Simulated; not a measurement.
# Magnetic state of Rb2NiF4 from several starts, part 2 of 2

A self-consistent run ends on one state, which hangs on the start. Several orders of Rb2NiF4 are therefore started and their energies compared.

Plane-wave spin-polarised DFT; first run at PBEsol with U = 3.6 eV on Ni d; each input names its own settings.

So far, largest site moment (μB): step 2 (start 1: ferro +) 1.71; step 3 (order 2, typed as antiferro q=(0,0,1/2) +−) 1.67.

In doubt: couplings from runs with rigid moments are approximate, which bears on exchange couplings and what follows from them.

## (4) Order 3, typed as antiferro q=(0,1/2,0) +−

Level of this step: PBEsol with U = 3.6 eV on Ni d; plane-wave spin-polarised DFT, collinear, default PAW files, self-consistent single point.

The density is converged from the given moments; the state reached depends on that start.

The shells start from the occupation matrices of the lowest run so far, in the hope that the orders share one orbital state.

The cell is doubled to 14 atoms to hold this order.

This run holds the same structure in another cell (b 7.414 → 14.828 Å, c 14.828 → 7.414 Å).

input.yaml

```yaml
crystal:
  lattice:
    - [-2.0418548, 2.0418548, 6.8287719]
    - [4.0837096, -4.0837096, 13.6575438]
    - [2.0418548, 2.0418548, -6.8287719]
  atoms:
    - { symbol: Rb, position: [0.64648318, 0.32324159, 0.0] }
    - { symbol: Rb, position: [0.64648318, 0.82324159, 0.0] }
    - { symbol: Rb, position: [0.35351682, 0.17675841, 0.0] }
    - { symbol: Rb, position: [0.35351682, 0.67675841, 0.0] }
    - { symbol: Ni, position: [0.0, 0.0, 0.0], spin: 2.0 }
    - { symbol: Ni, position: [0.0, 0.5, 0.0], spin: -2.0 }
    - { symbol: F, position: [0.0, 0.25, 0.5] }
    - { symbol: F, position: [0.0, 0.75, 0.5] }
    - { symbol: F, position: [0.5, 0.0, 0.5] }
    - { symbol: F, position: [0.5, 0.5, 0.5] }
    - { symbol: F, position: [0.85382885, 0.426914425, 0.0] }
    - { symbol: F, position: [0.85382885, 0.926914425, 0.0] }
    - { symbol: F, position: [0.14617115, 0.073085575, 0.0] }
    - { symbol: F, position: [0.14617115, 0.573085575, 0.0] }
magnetization:
  spin_polarized: true
kpoints:
  mp_grid: { grid: [10, 5, 10] }
hamiltonian:
  xc: pbesol
  hubbard:
    occupation_matrices:
      a2_more:
        matrix:
          - [0.9954, 0.0, 0.0, 0.0, 0.0]
          - [0.0, 0.998, 0.0, 0.0, 0.0]
          - [0.0, 0.0, 0.998, 0.0, 0.0]
          - [0.0, 0.0, 0.0, 0.9939, 0.0]
          - [0.0, 0.0, 0.0, 0.0, 0.998]
      a2_less:
        matrix:
          - [0.1591, 0.0, 0.0, 0.0, 0.0]
          - [0.0, 0.9979, 0.0, 0.0, 0.0]
          - [0.0, 0.0, 0.9979, 0.0, 0.0]
          - [0.0, 0.0, 0.0, 0.1362, 0.0]
          - [0.0, 0.0, 0.0, 0.0, 0.9979]
    sites:
      - { site: 4, l: d, u_eff: 3.6, starting_ns: [{ spin: up, occupation_matrix: a2_more }, { spin: down, occupation_matrix: a2_less }] }
      - { site: 5, l: d, u_eff: 3.6, starting_ns: [{ spin: up, occupation_matrix: a2_less }, { spin: down, occupation_matrix: a2_more }] }
    projectors: ortho-atomic
scf:
  occupations: { method: fermi_dirac, width: 0.1 }
  lower_state_search: "off"
checkpoint:
  write: ground.run
  compress: false
  write_wavefunctions: false
  write_every: 100000
```

On the command line:

```console
> dft run input.yaml --threads 4 --pin off --max-ram 8192MiB --backend cpu --events-out ev --progress --plain --runs-dir out
```

Numbers of over 12 decimals in the logs are rounded to 6 here.

Log:

```text
[...]
Crystal: 14 atoms, lattice volume = 227.763 Å³
Basis set: ecut = 420 eV, 4463 PW (Γ), FFT grids on a1+a3, a2+2a3, a3
Bands: 80, of which v1, the nominal top of the filled ones, is band 64 counted from 1 (63 counted from 0)
Symmetry: 4 space group operations
[...]
k-points: 141 of 500
[...]
Starting moments: Σ|m| = 4 μB on 2 of 14 sites
[...]
Free energy (F): -30890.374480 eV
[...]
Internal energy: -30890.374480 eV  (E = F + TS)
E sigma→0 (E₀):  -30890.374480 eV
Entropy (-TS):   -0.000000 eV (-0.000 meV/atom)
Fermi energy:    6.005454 eV
[...]
--- Specified on-site occupations, and those of the state reported ---
  electrons in the specified blocks: 16.5446 specified, 16.5300 found
[...]
Occupation matrices written to <dir>
[key lines of the parts left out:]
SCF converged after 14 iterations
Magnetization: 0.0000 μB (64.0000 up, 64.0000 down)
```

Wall time 72 s (4 threads of Arm Neoverse V1, shared host); peak memory 3.4 GiB.

Site moment by atom:

```csv
atom,site moment (μB)
Rb1,0.00
Rb2,0.00
Rb3,0.00
Rb4,0.00
Ni5,1.69
Ni6,-1.69
F7,0.00
F8,0.00
F9,0.06
F10,-0.06
F11,-0.04
F12,0.04
F13,0.04
F14,-0.04
```

The run ends antiferromagnetic, with moments up to 1.69 μB, 5.07 meV an atom below the first run in free energy.

## (5) Order 4, typed as ferro +

The density is converged from the given moments; the state reached depends on that start.

The same order again, its shells started from the orbital state of the lowest run.

input.yaml

```yaml
crystal:
  lattice:
    - [-2.0418548, 2.0418548, 6.8287719]
    - [2.0418548, -2.0418548, 6.8287719]
    - [2.0418548, 2.0418548, -6.8287719]
  atoms:
    - { symbol: Rb, position: [0.64648318, 0.64648318, 0.0] }
    - { symbol: Rb, position: [0.35351682, 0.35351682, 0.0] }
    - { symbol: Ni, position: [0.0, 0.0, 0.0], spin: 2.0 }
    - { symbol: F, position: [0.0, 0.5, 0.5] }
    - { symbol: F, position: [0.5, 0.0, 0.5] }
    - { symbol: F, position: [0.85382885, 0.85382885, 0.0] }
    - { symbol: F, position: [0.14617115, 0.14617115, 0.0] }
magnetization:
  spin_polarized: true
kpoints:
  mp_grid: { grid: [10, 10, 10] }
hamiltonian:
  xc: pbesol
  hubbard:
    occupation_matrices:
      a2_more:
        matrix:
          - [0.9954, 0.0, 0.0, 0.0, 0.0]
          - [0.0, 0.998, 0.0, 0.0, 0.0]
          - [0.0, 0.0, 0.998, 0.0, 0.0]
          - [0.0, 0.0, 0.0, 0.9939, 0.0]
          - [0.0, 0.0, 0.0, 0.0, 0.998]
      a2_less:
        matrix:
          - [0.1591, 0.0, 0.0, 0.0, 0.0]
          - [0.0, 0.9979, 0.0, 0.0, 0.0]
          - [0.0, 0.0, 0.9979, 0.0, 0.0]
          - [0.0, 0.0, 0.0, 0.1362, 0.0]
          - [0.0, 0.0, 0.0, 0.0, 0.9979]
    sites:
      - { site: 2, l: d, u_eff: 3.6, starting_ns: [{ spin: up, occupation_matrix: a2_more }, { spin: down, occupation_matrix: a2_less }] }
    projectors: ortho-atomic
scf:
  occupations: { method: fermi_dirac, width: 0.1 }
  lower_state_search: "off"
checkpoint:
  write: ground.run
  compress: false
  write_wavefunctions: false
  write_every: 100000
```

Log:

```text
[...]
Crystal: 7 atoms, lattice volume = 113.881 Å³
Basis set: ecut = 420 eV, 2235 PW (Γ), FFT grids on a1+a3, a2+a3, a3
Bands: 40, of which v1, the nominal top of the filled ones, is band 32 counted from 1 (31 counted from 0)
Symmetry: 16 space group operations
[...]
k-points: 102 of 1000
[...]
Starting moments: Σ|m| = 2 μB on 1 of 7 sites
[...]
Free energy (F): -15445.151720 eV
[...]
Internal energy: -15445.151719 eV  (E = F + TS)
E sigma→0 (E₀):  -15445.151720 eV
Entropy (-TS):   -0.000000 eV (-0.000 meV/atom)
Fermi energy:    5.985350 eV
[...]
--- Specified on-site occupations, and those of the state reported ---
  electrons in the specified blocks: 8.2723 specified, 8.2539 found
[...]
Occupation matrices written to <dir>
[key lines of the parts left out:]
SCF converged after 15 iterations
Magnetization: 2.0000 μB (33.0000 up, 31.0000 down)
```

Run time: 26 s. Hardware: 4 threads; peak memory 0.99 GiB; 1.7 min of CPU time.

The run ends ferromagnetic, with moments up to 1.71 μB.

It ends on the same state as the earlier run of this order.

## (6) Ranking

Lowest of the starts tried; no proof of the ground state. Ranking, by row:

```csv
typed order,final state,order kept,energy over the lowest (meV an atom),energy (meV a magnetic atom),largest moment (μB),net moment (μB a cell),atoms
"antiferro q=(0,0,1/2) +-",antiferromagnetic,yes,0,0,1.675,0,14
"antiferro q=(0,1/2,0) +-",antiferromagnetic,yes,4.791,33.54,1.693,0,14
ferro +,ferromagnetic,yes,9.865,69.06,1.711,2,7
```

## (7) Check by the couplings

Couplings from a run on the lowest state (rigid moments), the nearest shells, then any above a tenth of the largest J:

```csv
pair,distance (Å),mean J (meV),range within the shell (meV)
Ni–Ni,4.08,-8.59,0
Ni–Ni,5.78,-0.0428,0
Ni–Ni,7.41,4.0e-5,0
Ni–Ni,8.17,0.114,0
Ni–Ni,9.13,5.7e-4,0
Ni–Ni,9.40,-6.5e-5,0
```

With E = −Σ J e·e over ordered pairs, summed pair by pair out to 11.03 Å, the orders cost (meV a magnetic atom):

```csv
typed order,self-consistent,from the couplings
"antiferro q=(0,0,1/2) +-",0.0,0.0
"antiferro q=(0,1/2,0) +-",33.5,34.0
ferro +,69.1,68.7
```

## (8) Outcome

* lowest state found: antiferromagnetic (typed antiferro q=(0,0,1/2) +−)
* largest site moment in that state: 1.67 μB
* net moment a cell in that state: 0 μB
* next state: antiferromagnetic, 33.5 meV a magnetic atom higher

In words: Of the runs that finished, the antiferromagnetic state from the start «antiferro q=(0,0,1/2) +−» lies lowest, with moments up to 1.67 μB, 34 meV a magnetic atom below the next, another antiferromagnetic state. The moments on Ni change by no more than 3 % between the orders, so they keep their size. The couplings rank the orders as the self-consistent runs do; the largest miss is 0.465 meV, on an order at 33.5 meV.

**Limits.** Only 3 distinct collinear end states were compared; further patterns, canted and longer-period orders are not in the ranking. The cell is a computed entry of a database, at its computed volume; whether it is the phase that this substance takes at low temperature was not checked, so the results belong to this structure alone. The program's own search for lower states was off in the run that this rests on.

[Logs and program files are shortened in this print: banners, set-up blocks, solver, clock and traceback lines can be left out without a mark of their own.]

[Logs are printed without paths, hosts, clocks, repeated set-up lines and the standing remarks that a program may print on its own settings, such as how far it seeks lower states.]

[Hosts, paths, dates, database ids (printed as entryN), source tags and the programs' standing remarks are cut or masked in the printed files.]

[Where a cell is said to come from a database of computed structures, the database is the Materials Project.]
